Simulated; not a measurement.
# C (Fd-3m): C_i (10-fold void), q = 0, part 2 of 2

How does the lattice of C (Fd-3m) respond to C_i (10-fold void) at charge 0, and which states lie at the filling edge? The model is a cell of 128 host atoms with 1 C put in.

Plane-wave PAW DFT, PBEsol; relaxation and single points of a defect supercell.

So far. Step 2 (Geometry, PBEsol): Among the atoms that came to bonding distance: C54–C129 1.30 Å (from 1.78).

## Step 3: Single point

Level of this step: plane-wave PAW DFT, PBEsol; single point of a neutral defect supercell on the structure relaxed with PBEsol.

Defect states can disperse in a cell of this size, so the energy is taken again at a 2×2×2 shifted mesh, on the relaxed structure. This run also reports how far each state near the gap is spread, and the spin density at the nuclei.

The sampling is now a 2×2×2 shifted mesh.

File q0_M2.point/input.yaml:

```yaml
crystal:
  checkpoint: "../q0_M2.relax.run"
  host: checkpoint
basis:
  ecutwfc: 420
  xc_grid: 2
hamiltonian:
  xc: pbesol
kpoints:
  mp_grid: { grid: [2, 2, 2], shift: [0.5, 0.5, 0.5] }
magnetization:
  spin_polarized: true
  initial_magnetization: 2
  spin_locking: { lock_magnetization: hard }
scf:
  occupations: { method: fermi_dirac, width: 0.01 }
  max_iter: 80
output:
  forces: true
  eigenvalues: true
  charged_corrections:
    epsilon: 5.87
    static_epsilon: 5.87
    defect_position: [0.1875, 0.6875, 0.6875]
  eigenstates: { localisation: true }
  populations: true
  efg: {}
  band_densities: [{ bands: [v1, v1] }, { bands: [c1, c1] }]
  write_density: true
  write_potential: true
  volumetric_format: npy
  elf: true
checkpoint:
  read: "../q0_M2.relax.run"
  write: "../q0_M2.point.run"
  compress: false
  write_wavefunctions: false
  write_every: 100000
```

Launch:

```bash
dft run input.yaml --threads 8 --pin off --max-ram 22609MiB --backend cpu --events-out ev --progress --plain --runs-dir out
```

Numbers of over 12 decimals in the logs are rounded to 6 here.

Output:

```text
[...]
crystal.checkpoint: the structure is that of <dir>, a `relax` run, at its step 18: its result, under pbesol at a charge of 0 e; 129 atoms read, 0 with a starting moment; crystal.structure_sha256 for this input is
[...]
Crystal: 129 atoms, lattice volume = 718.125 Å³
Basis set: ecut = 420 eV, 14163 PW (Γ), exchange–correlation on 144×144×144 points (8 copies of the dense FFT grid, shifted against one another)
Bands: 388, of which v1, the nominal top of the filled ones, is band 258 counted from 1 (257 counted from 0)
Symmetry: 1 space group operations
[...]
k-points: 4 of 8 (time reversal used)
[...]
Starting moments: Σ|m| = 2 μB on 129 of 129 sites; this step starts from the density that it was given
[...]
SCF iter   6: F=-31808.552599 eV  HF=-31808.552599 eV  |F-HF|=6.52e-9  |Δ(HF+E_count)|=   8.66e-9  Δρ=7.71e-7 (↑7.71e-7 ↓7.46e-7)  dr2=7.75e-9  dr2_m=3.45e-10  M=2.000 μB ∫|m|=2.055 μB  ethr=1.94e-11  ⟨swp⟩=13.1  Hψ=18648  notcnv=0
SCF 1 converged in 6 iterations: F = -31808.552599 eV  dr2 = 7.75e-9
[...]
SCF converged after 6 iterations
Stability checked in part: among states of this total moment the steps that led to this state did not find it unstable. No probe was made; neither looks for a lower state of another moment (fixed_total_moment; see scf.lower_state_search)
Magnetization: 2.0000 μB (259.0000 up, 257.0000 down)
Absolute magnetization: 2.0553 μB (∫|ρ↑−ρ↓|, with the PAW one-centre terms)
[...]
Per-site moments (μB) at R_I (Å): [(1.477741756672053e-6, 0.634292), (0.000121557, 0.633813), (4.088506417992581e-5, 0.633381), [... 126 left out ...]
Free energy (F): -31808.552599 eV
[...]
Internal energy: -31808.552599 eV  (E = F + TS)
E sigma→0 (E₀):  -31808.552599 eV
Fermi energy:    15.703355 (↑ 16.493095, ↓ 14.801648) eV
[...]
--- Forces (eV/Å), atoms counted from 1 ---
  atom   1  C      0.03214602     0.03550584     0.03481703
  atom   2  C     -0.03074473    -0.03464209    -0.03456868
  [... 21 atoms left out ...]
  atom  24  C     -0.05855443    -0.02957585    -0.07595374
  [... 5 atoms left out ...]
  atom  30  C     -0.05966506    -0.07290897    -0.02973661
  atom  31  C      0.04755735     0.03139280     0.02997792
  atom  32  C     -0.03025396    -0.03613948    -0.03586510
  [... 22 atoms left out ...]
  atom  55  C      0.06052699     0.11021402     0.01561811
  atom  56  C     -0.00665529    -0.01751242    -0.08972904
  [... 4 atoms left out ...]
  atom  61  C      0.05538636     0.02137385     0.10537522
  atom  62  C     -0.00837187    -0.08847327    -0.02061941
  atom  63  C      0.01360239     0.03842564     0.03775635
  [... 65 atoms left out ...]
  atom 129  C     -0.11524203    -0.01835622    -0.00932196
  max |Σ_I F_I| component: 1.28e-5 eV/Å
--- PAW observables at the nuclei: V_zz in 10²¹ V/m², potentials from the cell's mean, atoms counted from 1 ---
  [... 46 lines on atoms farther from the defect left out ...]
  atom  24  C  V_zz =    -0.561944   η = 0.4830   by run symmetry: allowed
            electrostatic potential = -419.523691 V   contact ρ = 859.286499 e/Å³   contact ρ_s (e/Å³): all electrons +0.205678, valence +0.227364
  [... 10 lines on atoms farther from the defect left out ...]
  atom  30  C  V_zz =    -0.562113   η = 0.4824   by run symmetry: allowed
[...]
atom  31  C  V_zz =    -0.389925   η = 0.6850   by run symmetry: allowed
[...]
atom  32  C  V_zz =    +0.116742   η = 0.3794   by run symmetry: allowed
[...]
atom  55  C  V_zz =    -1.280807   η = 0.6605   by run symmetry: allowed
[...]
atom  56  C  V_zz =    -0.537204   η = 0.4426   by run symmetry: allowed
[...]
atom  61  C  V_zz =    -1.279804   η = 0.6606   by run symmetry: allowed
[...]
atom  62  C  V_zz =    -0.537721   η = 0.4420   by run symmetry: allowed
[...]
atom  63  C  V_zz =    -0.378041   η = 0.7460   by run symmetry: allowed
[...]
atom 129  C  V_zz =    -2.107636   η = 0.2189   by run symmetry: allowed
[...]
--- Band table (eV; the first three rows and the last of 8) ---
[...]
[... further k-points left out ...]
--- Löwdin populations: 129 sites ---
  site symbol       q [e]    m [muB]
     0      C      3.9875     0.0000
     1      C      3.9872     0.0003
  [... 21 atoms left out ...]
    23      C      3.9721     0.0280
  [... 5 atoms left out ...]
    29      C      3.9721     0.0280
    30      C      3.9936     0.0056
    31      C      3.9891     0.0022
  [... 22 atoms left out ...]
    54      C      3.9743     0.0187
    55      C      3.9718     0.0287
  [... 4 atoms left out ...]
    60      C      3.9744     0.0187
    61      C      3.9719     0.0287
    62      C      3.9937     0.0057
  [... 65 atoms left out ...]
   128      C      4.0029     0.7234
  spilling = 0.003353 (of n_electrons = 516.000000)
--- Band densities, each state counted as filled ---
  window                                       electrons  max residual (eV)  cut levels
  bands: [v1, v1]                    1.000000 + 1.000000             4.6e-4           0
  bands: [c1, c1]                    1.000000 + 1.000000             4.2e-4           0
```

Wall time 2.5 min (8 threads of Arm Neoverse V2, shared host); peak memory 9.3 GiB.

Under PBEsol at a 2×2×2 shifted mesh the largest force component on this structure is 0.12 eV/Å, so it isn't at rest in these settings.

From eigenstates.tsv, first k-point; energies on the run's zero. The participation number counts the atoms that a state is spread over, of 129; bands count from 0.

| spin | band | energy (eV) | occupation | participation | largest share on | share |
| --- | --- | --- | --- | --- | --- | --- |
| down | 251 | 12.259 | 1.00 | 72.5 | C54 | 0.05 |
| down | 252 | 12.281 | 1.00 | 124.4 | C2 | 0.01 |
| down | 253 | 12.380 | 1.00 | 123.8 | C56 | 0.01 |
| down | 254 | 12.834 | 1.00 | 127.2 | C12 | 0.01 |
| down | 255 | 13.296 | 1.00 | 126.3 | C12 | 0.01 |
| down | 256 | 13.386 | 1.00 | 127.8 | C56 | 0.01 |
| down | 257 | 16.278 | 0.00 | 4.4 | C129 | 0.47 |
| down | 258 | 16.283 | 0.00 | 4.4 | C54 | 0.47 |
| down | 259 | 18.005 | 0.00 | 120.5 | C77 | 0.01 |
| down | 260 | 18.061 | 0.00 | 124.3 | C31 | 0.01 |
| down | 261 | 18.164 | 0.00 | 119.3 | C12 | 0.01 |
| up | 253 | 12.360 | 1.00 | 125.5 | C76 | 0.01 |
| up | 254 | 12.811 | 1.00 | 126.4 | C12 | 0.01 |
| up | 255 | 13.273 | 1.00 | 125.7 | C12 | 0.01 |
| up | 256 | 13.369 | 1.00 | 127.7 | C56 | 0.01 |
| up | 257 | 14.950 | 1.00 | 4.0 | C129 | 0.49 |
| up | 258 | 14.952 | 1.00 | 4.0 | C54 | 0.49 |
| up | 259 | 17.985 | 0.00 | 122.1 | C77 | 0.01 |
| up | 260 | 18.029 | 0.00 | 123.0 | C129 | 0.01 |
| up | 261 | 18.154 | 0.00 | 119.4 | C12 | 0.01 |
| up | 262 | 18.170 | 0.00 | 119.8 | C34 | 0.02 |
| up | 263 | 18.257 | 0.00 | 115.1 | C71 | 0.01 |

Under PBEsol at the first k-point of a 2×2×2 shifted mesh, the highest filled state is spin up, spread over 4 of 129 atoms, and the lowest empty one, 1.33 eV above it, is spin down, spread over 4 of 129 atoms.

Valence electrons by atom (Löwdin), nearest atoms first, with the excess over far atoms of the same element, which can also hold differences between inequivalent host sites (the log counts sites from 0):

| atom | distance from the centre (Å) | electrons | excess |
| --- | --- | --- | --- |
| C129 | 1.11 | 4.003 | 0.016 |
| C55 | 1.48 | 3.974 | -0.012 |
| C61 | 1.48 | 3.974 | -0.012 |
| C31 | 1.60 | 3.994 | 0.007 |
| C63 | 1.60 | 3.994 | 0.007 |
| C24 | 1.82 | 3.972 | -0.015 |
| C30 | 1.82 | 3.972 | -0.015 |
| C56 | 1.83 | 3.972 | -0.015 |

The largest moments in the atoms' spheres: C54 0.24, C129 0.24, C53 0.02, C85 0.02, C55 0.02, C61 0.02 μB.

Contact couplings A = (2/3) μ0 ge μB gN μN ρs / (2S h), for each element's most abundant magnetic isotope:

| atom | isotope | distance from the centre (Å) | contact spin density (e/Å³) | A (MHz) |
| --- | --- | --- | --- | --- |
| C55 | 13C | 1.48 | 0.257 | 21.4 |
| C61 | 13C | 1.48 | 0.257 | 21.4 |
| C85 | 13C | 3.16 | 0.256 | 21.4 |
| C53 | 13C | 3.15 | 0.255 | 21.3 |
| C56 | 13C | 1.83 | 0.212 | 17.6 |
| C62 | 13C | 1.83 | 0.211 | 17.6 |
| C78 | 13C | 4.06 | 0.209 | 17.4 |
| C84 | 13C | 4.06 | 0.209 | 17.4 |
| C46 | 13C | 4.06 | 0.207 | 17.2 |
| C52 | 13C | 4.06 | 0.206 | 17.2 |

Spin density in the bc plane at fractional x = 0.188, through the centre, with atoms of C within 0.45 Å of it.

Values in e/Å³, 13 rows by 16 columns, each cell a mean:
```
0.00 0.00 0.00 0.00 0.00 0.00 0.00 0.00 0.00 0.00 0.00 0.00 0.00 0.00 0.00 0.00
0.00 0.00 0.00 0.00 0.00 0.00 0.00 0.00 0.01 0.00 0.00 0.00 0.00 0.00 0.00 0.00
0.00 0.00 0.00 0.00 0.00 0.00 0.00 0.01 0.01 0.00 0.00 0.00 0.00 0.00 0.00 0.00
0.00 0.00 0.00 0.00 0.00 0.00 0.00 0.00 0.02 0.03 0.00 0.00 0.00 0.00 0.00 0.00
0.00 0.00 0.00 0.00 0.00 0.00 0.00 0.00 0.03 0.20 0.17 0.01 0.00 0.00 0.00 0.00
0.00 0.00 0.00 0.00 0.00 0.00 0.01 0.01 0.01 0.06 0.15 0.04 0.00 0.01 0.00 0.00
0.00 0.00 0.00 0.00 0.00 0.00 0.00 0.00 0.01 0.00 0.01 0.01 0.01 0.01 0.00 0.00
0.00 0.00 0.00 0.00 0.00 0.00 0.00 0.00 0.00 0.01 0.00 0.00 0.00 0.00 0.00 0.00
0.00 0.00 0.00 0.00 0.00 0.00 0.00 0.00 0.00 0.00 0.00 0.00 0.00 0.00 0.00 0.00
0.00 0.00 0.00 0.00 0.00 0.00 0.00 0.00 0.00 0.00 0.00 0.00 0.00 0.00 0.00 0.00
0.00 0.00 0.00 0.00 0.00 0.00 0.00 0.00 0.00 0.00 0.00 0.00 0.00 0.00 0.00 0.00
0.00 0.00 0.00 0.00 0.00 0.00 0.00 0.00 0.00 0.00 0.00 0.00 0.00 0.00 0.00 0.00
0.00 0.00 0.00 0.00 0.00 0.00 0.00 0.00 0.00 0.00 0.00 0.00 0.00 0.00 0.00 0.00
```
Columns run along b (10.1 Å), rows up along c (10.1 Å). Atoms in or near the plane, at fractional coordinates: C at (0.51, 0.77), C at (0.77, 0.51).

ELF in the bc plane at fractional x = 0.188, through the centre, with atoms of C within 0.45 Å of it. It is the smooth field of the valence electrons, not physical close to the nuclei.

Ten even steps from '_' (0.02) to '@' (0.83), each cell a mean:
```
**####--____::**%%##--____::++##**--____::++##**--____::
..====::______..====::______..--==::______..--==::______
....::::..........::::..::------::::........::::::......
++==::::::==++++==::::--++######++::--==++**++--::::==++
@@%%++::::++%%@@%%++::::++######**--::==##%%%%**::::++%%
@@@@##--..::**@@@@##--..::++******--..::**%%@@##--..::**
**####--____::**%%##--____..==**##++..__::++##**--____::
..====::______::====::______..==####++::__..--==::______
....::::..........::..________::**%%##**--....::::......
++==--::::==++++--::..::--++==::--**%%%%##++++==::::==++
%%%%++::::++%%@@##==..::++%%@@##::::==**##**####==::==##
%%@@##--..--##@@@@**::..==##@@@@**..__..==**##%%**::::**
++####--____--**%%**::__..==##%%**::____..==####++..__::
..====::______::====::______--====..______..==++--..____
....::::..........::....__......::..........::::::......
++==::::::==++++==::::::==++++--::::::==****==::::::==++
@@%%++::::++%%@@%%++::::++%%@@%%==::::++%%@@%%++::::++%%
@@@@##--..::**@@@@##::__--##@@@@##::..::**@@@@##::..::**
**##**--____::**##**--____--**%%##--____::**##**--____::
..====::______::====::______::====::______..====::______
....::::..........::::........::::::..........::........
++==::::::==++++==::::::==****==--::::==++++==::::::==++
@@%%++::::++%%@@%%++::::++%%@@%%++::::++%%@@%%++::::++%%
@@@@##--..::**@@@@##--__::**%%@@##--..::**@@@@##--..::**
```
Columns run along b (10.1 Å), rows up along c (10.1 Å). Atoms in or near the plane, at fractional coordinates: C at (0.51, 0.77), C at (0.77, 0.51).

Electrostatic potential energy in the bc plane at fractional x = 0.188, through the centre, with atoms of C within 0.45 Å of it. With pseudopotentials it is smooth inside the atoms' cores, unlike the true potential.

Ten even steps from '_' (-19 eV) to '@' (15 eV), each cell a mean:
```
**++**@@@@@@@@**++**%%@@@@@@##++##@@@@@@@@##++##@@@@@@@@
@@@@%%@@@@@@@@@@@@%%@@@@@@@@@@@@%%@@@@@@@@@@@@%%@@@@@@@@
@@@@@@@@@@@@@@@@@@@@@@@@@@%%@@@@@@@@@@@@@@@@@@@@@@@@@@@@
##%%@@@@@@@@%%%%@@@@@@@@%%++==**%%@@@@%%####%%@@@@@@%%##
::++%%@@@@%%++::++%%@@@@%%--____**@@@@%%++..==%%@@@@%%++
....**@@@@@@**....**@@@@@@**..__--%%@@@@**..__++@@@@@@**
**++**%%@@@@@@**==**%%@@@@@@##++**%%@@@@@@##++**%%@@@@@@
@@@@%%@@@@@@@@@@%%%%@@@@@@@@@@@@##**%%@@@@@@@@%%@@@@@@@@
@@@@@@@@@@@@@@@@@@@@@@@@@@@@@@@@%%++++##@@@@@@@@@@@@@@@@
##%%@@@@@@%%##%%@@@@@@@@@@%%@@@@@@%%**####++##%%@@@@%%##
..==%%@@@@%%==::**%%@@@@%%++++%%@@@@@@%%++__..++%%@@%%++
..__++@@@@@@++..::##@@@@%%==::++%%@@@@@@##..__..##@@@@**
##++**%%@@@@%%**++##@@@@@@##++++%%@@@@@@@@##====##@@@@@@
@@@@%%@@@@@@@@@@%%%%@@@@@@@@@@%%%%@@@@@@@@@@@@%%@@@@@@@@
@@@@@@@@@@@@@@@@@@@@@@@@@@@@@@@@@@@@@@@@@@@@@@@@@@@@@@@@
%%@@@@@@@@%%##%%@@@@@@@@@@%%%%@@@@@@@@%%####@@@@@@@@%%##
..++%%@@@@%%==::++%%@@@@%%++--**%%@@@@%%==..++%%@@@@%%==
....**@@@@@@**....**@@@@@@++....**@@@@@@**....**@@@@@@**
**++##@@@@@@@@**++**@@@@@@%%**==**@@@@@@@@**++##@@@@@@@@
@@@@%%@@@@@@@@@@%%%%@@@@@@@@@@%%%%@@@@@@@@@@@@@@@@@@@@@@
@@@@@@@@@@@@@@@@@@@@@@@@@@@@@@@@@@@@@@@@@@@@@@@@@@@@@@@@
##%%@@@@@@%%##%%%%@@@@@@%%####%%@@@@@@%%####%%@@@@@@%%##
::++%%@@@@%%==::++%%@@@@%%==..==%%@@@@%%==::++%%@@@@%%++
....**@@@@@@**..__**@@@@@@**..__**@@@@@@**..__**@@@@@@**
```
Columns run along b (10.1 Å; values clipped at the 3rd and 97th percentile), rows up along c (10.1 Å). Atoms in or near the plane, at fractional coordinates: C at (0.51, 0.77), C at (0.77, 0.51).

From the caveats of place-levels on the PBEsol run of this state at a 2×2×2 shifted mesh, each cut to its opening words:

- charge 0 (2 μB): its displacements don't fall off away from the defect: farther atoms stand 0.013 Å off the host's places

## Step 4: Outcome

| Quantity | Value |
| --- | --- |
| charge | 0 |
| total moment | 2.00 μB, locked in the input |
| energy gained in the first finished relaxation of this state as set up | 18.64 eV, from the start as set up |
| largest displacement from the places given at the start | 1.12 Å |
| neighbours of C129 | C 1.30, C 1.40, C 1.40, C 2.19, C 2.19, C 2.19, C 2.19, C 2.20, C 2.20 Å |
| highest filled state at the first k-point | spin up, spread over 4 of 129 atoms |
| lowest empty state at the first k-point | 1.33 eV above it, spin down, spread over 4 of 129 atoms |
| largest contact hyperfine coupling | 21 MHz (13C, C55) |

In words: At charge 0 the cell relaxes by 18.64 eV from its start (a figure that depends in part on that start) in its first finished relaxation; after the last one (PBEsol) atoms stand up to 1.12 Å from the places given at the start; at the first k-point the highest filled state is spread over 4 of 129 atoms and the lowest empty one lies 1.33 eV above it. place-levels (PBEsol) holds charge 0 at 2 μB (lowest) and 0 μB (0.22 eV over the lowest), and puts (+1/0) at 0.86 eV and (0/−1) at 5.08 eV (no change of the lowest state) above the valence top, with a gap of 4.02 eV. The energy fell by 18.635 eV from the randomly displaced start; against the sites as typed, C129 ends farthest off, by 1.12 Å, once the mean shift is taken out. C129 ends 1.11 Å from where it was put, so the defect's name tells the start alone. Keep in mind: PBEsol makes the gap too small and tends to spread out bound carriers; force components of up to 0.12 eV/Å remain in a run at the final settings.

[Logs are printed without paths, hosts, clocks, repeated set-up lines and the standing remarks that a program may print on its own settings, such as how far it seeks lower states.]

[Hosts, paths, dates, database ids (printed as entryN), source tags and the programs' standing remarks are cut or masked in the printed files.]

[A defect's name tells the site on which it was built; relaxed atoms can leave that site.]

[For some hosts the program warned that the k-mesh of the response run may be too coarse for force constants and the static dielectric constant; such warnings are not shown here.]
